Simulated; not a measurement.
# V_Na (0) in a 40-atom cell of NaGaSi2O6 (C2/c), part 2 of 2

Aim: the structure, spin and electronic states of V_Na in NaGaSi2O6 (C2/c) with charge 0. The model is a cell of 40 host atoms with 1 Na taken out.

Plane-wave PAW DFT, PBEsol; relaxation and single points of a defect supercell.

So far: Starting point; Relaxing the atoms, PBEsol.

### 3. Single point on the relaxed structure

Level of this step: plane-wave PAW DFT, PBEsol; single point of a neutral defect supercell on the structure relaxed with PBEsol; PAW set soft_1.

This run also reports how far each state near the gap is spread, and the spin density at the nuclei.

Input file q0_M1.point/input.yaml:

```yaml
crystal:
  checkpoint: "../q0_M1.relax_smeared.run"
  host: checkpoint
basis:
  ecutwfc: 420
  xc_grid: 2
hamiltonian:
  xc: pbesol
  pseudopotentials: { kind: paw, paw: { folder: soft_1 }, xc_functional: pbe }
kpoints:
  mp_grid: { grid: [1, 1, 1] }
magnetization:
  spin_polarized: true
  initial_magnetization: 1
  spin_locking: { lock_magnetization: hard }
scf:
  occupations: { method: fermi_dirac, width: 0.01 }
  max_iter: 60
output:
  forces: true
  eigenvalues: true
  charged_corrections:
    epsilon: [3.09, 3.09, 3.12]
    static_epsilon: [[8.29, 0.0, -0.27], [0.0, 7.97, 0.0], [-0.27, 0.0, 8.09]]
    defect_position: [0.300183, 0.699817, 0.625]
  eigenstates: { localisation: true }
  populations: true
  efg: {}
checkpoint:
  read: "../q0_M1.relax_smeared.run"
  write: "../q0_M1.point.run"
  compress: false
  write_wavefunctions: false
  write_every: 100000
```

Started as:

```console
dft run input.yaml --threads 4 --pin off --max-ram 15073MiB --backend cpu --events-out ev --progress --plain --runs-dir out
```

Numbers of over 12 decimals in the logs are rounded to 6 here.

The log of the run:

```text
[...]
crystal.checkpoint: the structure is that of <dir>, a `relax` run, at its step 7: its result, under pbesol at a charge of 0 e; 39 atoms read, 0 with a starting moment; crystal.structure_sha256 for this input is
[...]
Crystal: 39 atoms, lattice volume = 421.622 Å³
Basis set: ecut = 420 eV, 8229 PW (Γ), exchange–correlation on 90×90×144 points (8 copies of the dense FFT grid, shifted against one another)
Bands: 167, of which v1, the nominal top of the filled ones, is band 128 counted from 1 (127 counted from 0)
Symmetry: 1 space group operations
[...]
k-points: 1
[...]
Stability of the state it starts from, as read at its close in the collinear treatment: not read negative (Ritz values of 1 − χ₀K, real part plus size of imaginary part, from 0.98 to 1.1, by its mixing steps under no symmetry); [...]
Starting moments: Σ|m| = 1 μB on 39 of 39 sites; this step starts from the density that it was given
[...]
SCF iter   1: F=—  HF=-37866.935108 eV  |F-HF|=—  |Δ(HF+E_count)|=         —  Δρ=6.64e-7 (↑1.65e-7 ↓6.64e-7)  dr2=2.77e-9  dr2_m=3.82e-10  M=1.000 μB ∫|m|=1.115 μB  β_m=0.30  ethr=3.42e-12  ⟨swp⟩=3.0  Hψ=818  notcnv=0
[...]
SCF iter   3: F=-37866.935108 eV  HF=-37866.935108 eV  |F-HF|=1.38e-10  |Δ(HF+E_count)|=  5.46e-10  Δρ=2.94e-7 (↑1.17e-7 ↓2.94e-7)  dr2=5.88e-10  dr2_m=7.60e-11  M=1.000 μB ∫|m|=1.115 μB  ethr=1.09e-12  ⟨swp⟩=2.0  Hψ=495  notcnv=0
SCF 1 converged in 3 iterations: F = -37866.935108 eV  dr2 = 5.88e-10
[...]
SCF converged after 3 iterations
[...]
Magnetization: 1.0000 μB (128.0000 up, 127.0000 down)
Absolute magnetization: 1.1145 μB (∫|ρ↑−ρ↓|, with the PAW one-centre terms)
[...]
Per-site moments (μB) at R_I (Å): [(-0.00010576, 0.980983), (-3.861829509691695e-5, 0.979233), (-1.960776245686023e-6, 0.792467), [... 36 left out ...]
Free energy (F): -37866.935108 eV
[...]
Internal energy: -37866.931954 eV  (E = F + TS)
E sigma→0 (E₀):  -37866.933531 eV
Entropy (-TS):   -0.003154 eV (-0.081 meV/atom)
Fermi energy:    5.178763 (↑ 7.376344, ↓ 5.178763) eV
[...]
--- Forces (eV/Å), atoms counted from 1 ---
  atom   1  Na    -0.00019873     0.00020856    -0.00008271
  atom   2  Na    -0.00450495     0.00029900     0.00043493
  [... 2 atoms left out ...]
  atom   5  Si     0.00739075     0.00385647    -0.00595176
  [... 3 atoms left out ...]
  atom   9  O     -0.00393346    -0.00409537     0.00470809
  [... 4 atoms left out ...]
  atom  14  O     -0.00616443     0.00001295     0.00018403
  [... 11 atoms left out ...]
  atom  26  Si    -0.00688319     0.00322266     0.00432641
  [... 2 atoms left out ...]
  atom  29  O      0.00361613    -0.00420645    -0.00521717
  atom  30  O     -0.00103380     0.00063885     0.00485229
  atom  31  O      0.00143946    -0.00012994    -0.00528632
  atom  32  O      0.00607740    -0.00044652     0.00015717
  [... 3 atoms left out ...]
  atom  36  O      0.00235868     0.00305092    -0.00282585
  atom  37  O     -0.00258900     0.00349815     0.00310100
  [... 2 atoms left out ...]
  max |Σ_I F_I| component: 1.11e-5 eV/Å
--- PAW observables at the nuclei: V_zz in 10²¹ V/m², potentials from the cell's mean, atoms counted from 1 ---
  [... 8 lines on atoms farther from the defect left out ...]
  atom   5  Si V_zz =    -2.497921   η = 0.2255   by run symmetry: allowed
            electrostatic potential = -1357.786756 V   contact ρ = 12818.599435 e/Å³   contact ρ_s (e/Å³): all electrons -0.066431, valence -0.067823
  [... 6 lines on atoms farther from the defect left out ...]
  atom   9  O  V_zz =    +8.651648   η = 0.1099   by run symmetry: allowed
[...]
atom  14  O  V_zz =    +6.768998   η = 0.8801   by run symmetry: allowed
[...]
atom  26  Si V_zz =    -2.497509   η = 0.2244   by run symmetry: allowed
[...]
atom  29  O  V_zz =    +8.650251   η = 0.1101   by run symmetry: allowed
[...]
atom  30  O  V_zz =    +8.355810   η = 0.3223   by run symmetry: allowed
[...]
atom  31  O  V_zz =    +8.356950   η = 0.3221   by run symmetry: allowed
[...]
atom  32  O  V_zz =    +6.768749   η = 0.8801   by run symmetry: allowed
[...]
atom  36  O  V_zz =    -7.584211   η = 0.4751   by run symmetry: allowed
[...]
atom  37  O  V_zz =    -7.584448   η = 0.4755   by run symmetry: allowed
[...]
--- Band table (eV) ---
[...]
--- Löwdin populations: 39 sites ---
  site symbol       q [e]    m [muB]
     0     Na      8.2125    -0.0005
     1     Na      8.2135    -0.0008
  [... 2 atoms left out ...]
     4     Si      2.3691    -0.0087
  [... 3 atoms left out ...]
     8      O      6.7401     0.0206
  [... 4 atoms left out ...]
    13      O      6.6839     0.1609
  [... 11 atoms left out ...]
    25     Si      2.3691    -0.0087
  [... 2 atoms left out ...]
    28      O      6.7401     0.0206
    29      O      6.7144     0.0508
    30      O      6.7144     0.0509
    31      O      6.6839     0.1609
  [... 3 atoms left out ...]
    35      O      6.6833     0.0196
    36      O      6.6833     0.0196
  [... 2 atoms left out ...]
  spilling = 0.008149 (of n_electrons = 255.000000)
```

Run time: 7.5 s. Hardware: 4 threads of Arm Neoverse V1, shared host; peak memory 0.76 GiB; 27 s of CPU time.

From eigenstates.tsv, first k-point; energies on the run's zero. The participation number counts the atoms that a state is spread over, of 39; bands count from 0.

```tsv
spin	band	energy (eV)	occupation	participation	largest share on	share
down	121	4.762	1.00	9.9	O33	0.17
down	122	4.855	1.00	11.2	O16	0.15
down	123	4.880	1.00	13.8	O34	0.11
down	124	5.019	1.00	14.4	O32	0.12
down	125	5.059	1.00	13.6	O15	0.13
down	126	5.146	0.96	16.4	O14	0.13
down	127	5.211	0.04	10.6	O34	0.15
down	128	9.751	0.00	33.0	Ga3	0.06
down	129	11.409	0.00	12.7	Ga4	0.17
down	130	11.445	0.00	12.9	Ga3	0.18
down	131	12.209	0.00	17.2	Ga22	0.11
up	122	4.730	1.00	14.4	O33	0.11
up	123	4.770	1.00	13.1	O34	0.12
up	124	4.912	1.00	15.0	O34	0.11
up	125	4.936	1.00	14.0	O32	0.11
up	126	5.008	1.00	20.4	O13	0.09
up	127	5.020	1.00	12.3	O15	0.15
up	128	9.730	0.00	33.0	Ga3	0.06
up	129	11.386	0.00	12.6	Ga4	0.17
up	130	11.421	0.00	12.9	Ga3	0.18
up	131	12.191	0.00	17.2	Ga22	0.11
up	132	12.932	0.00	34.0	Ga3	0.04
```

Under PBEsol at the zone centre alone, the highest filled state is spin down, spread over 16 of 39 atoms, and the lowest empty one, 0.07 eV above it, is spin down, spread over 11 of 39 atoms.

Löwdin populations of the atoms near the centre, and their excess over far atoms of the same element, which can also hold differences between inequivalent host sites (the log counts sites from 0):

```tsv
atom	distance from the centre (Å)	electrons	excess
O31	2.42	6.714	-0.024
O30	2.42	6.714	-0.024
O36	2.44	6.683	-0.055
O37	2.46	6.683	-0.055
O32	2.52	6.684	-0.055
O14	2.54	6.684	-0.055
O29	2.81	6.740	0.001
O9	2.83	6.740	0.001
```

The largest moments in the atoms' spheres: O35 0.12, O34 0.12, O32 0.11, O14 0.11, O31 0.04, O30 0.04 μB.

Isotropic hyperfine couplings from the contact spin densities (Fermi contact term with core polarisation, no dipolar part), the largest:

```tsv
atom	isotope	distance from the centre (Å)	contact spin density (e/Å³)	A (MHz)
Ga22	69Ga	3.42	-0.218	-34.7
Ga23	69Ga	3.14	-0.163	-26.0
Ga4	69Ga	3.17	-0.163	-26.0
Ga3	69Ga	6.02	-0.100	-16.0
Si25	29Si	3.17	-0.0701	9.2
Si27	29Si	3.16	-0.0700	9.2
Si26	29Si	3.03	-0.0665	8.8
Si5	29Si	3.04	-0.0664	8.7
O35	17O	3.44	0.0791	-7.1
O34	17O	3.46	0.0790	-7.1
```

### 4. A series in cutoff

q0_M1.s0/input.yaml, as its differences from q0_M1.point/input.yaml of step 3:

```diff
@@ -4,3 +4,3 @@
 basis:
-  ecutwfc: 420
+  ecutwfc: 250
   xc_grid: 2
@@ -25,8 +25,4 @@
     defect_position: [0.300183, 0.699817, 0.625]
-  eigenstates: { localisation: true }
-  populations: true
-  efg: {}
 checkpoint:
-  read: "../q0_M1.relax_smeared.run"
-  write: "../q0_M1.point.run"
+  write: "../q0_M1.s0.run"
   compress: false
```

Single points on the same structure, on Arm Neoverse V1, shared host:

```tsv
setting	threads	energy less the last (eV)	largest force (eV/Å)	SCF cycles	time	peak memory (GiB)
250	4	38.2873	0.258	20	4.6 s	0.48
300	4	8.6803	0.055	21	6 s	0.55
350	4	1.6690	0.012	23	7.3 s	0.62
600	4	0.0128	0.007	22	14 s	1.1
700	4	0.0063	0.007	21	16 s	1.3
800	4	0.0000	0.007	21	19 s	1.4
```

From the caveats of place-levels on the PBEsol run of this state at the zone centre alone, each cut to its opening words:

- charge 0 (1 μB): its only k-point is the zone centre, where a defect's energies can be off by tenths of an eV or more
- charge 0 (1 μB): its alignment with the host at atomic sites is doubtful: the mean over the far sites moves by -0.0729 eV from their farther parts to their nearer, more than [...]

### 5. Results

```json
{"charge": "0", "total moment": "1.00 μB, locked in the input", "energy gained in the first finished relaxation of this state as set up": "2.96 eV, from the randomly displaced start", "largest displacement from the ideal sites": "0.13 Å", "atoms nearest to the centre": "O 2.42, O 2.42, O 2.44, O 2.46, O 2.52, O 2.54 Å", "highest filled state at the first k-point": "spin down, spread over 16 of 39 atoms", "lowest empty state at the first k-point": "0.07 eV above it, spin down, spread over 11 of 39 atoms", "largest moment in an atom's sphere": "0.12 μB on O35; 3 others come within a tenth of that", "largest contact hyperfine coupling": "-35 MHz (69Ga, Ga22)"}
```

At charge 0 the cell relaxes by 2.96 eV from its start (a figure that depends in part on that start) in its first finished relaxation; after the last one (PBEsol) atoms stand up to 0.13 Å from the ideal sites; at the first k-point the highest filled state is spread over 16 of 39 atoms and the lowest empty one lies 0.07 eV above it. place-levels (PBEsol) holds charge 0 at 1 μB, and puts (+1/0) at 0.00 eV (with band filling) and (0/−1) at 0.32 eV above the valence top, with a gap of 4.43 eV. The energy fell by 2.955 eV from the randomly displaced start; against the sites as typed, O32 ends farthest off, by 0.13 Å, once the mean shift is taken out. Fixed occupations did not converge here, and a width of 0.01 eV did. Keep in mind: sampling at the zone centre alone can move energies of charged and open-shell states by tenths of an eV or more in cells of this size; the images are only 6.5 Å apart; PBEsol makes the gap too small and tends to spread out bound carriers.

[Logs are printed without paths, hosts, clocks, repeated set-up lines and the standing remarks that a program may print on its own settings, such as how far it seeks lower states.]

[Hosts, paths, dates, database ids (printed as entryN), source tags and the programs' standing remarks are cut or masked in the printed files.]

[A defect's name tells the site on which it was built; relaxed atoms can leave that site.]

[For some hosts the program warned that the k-mesh of the response run may be too coarse for force constants and the static dielectric constant; such warnings are not shown here.]
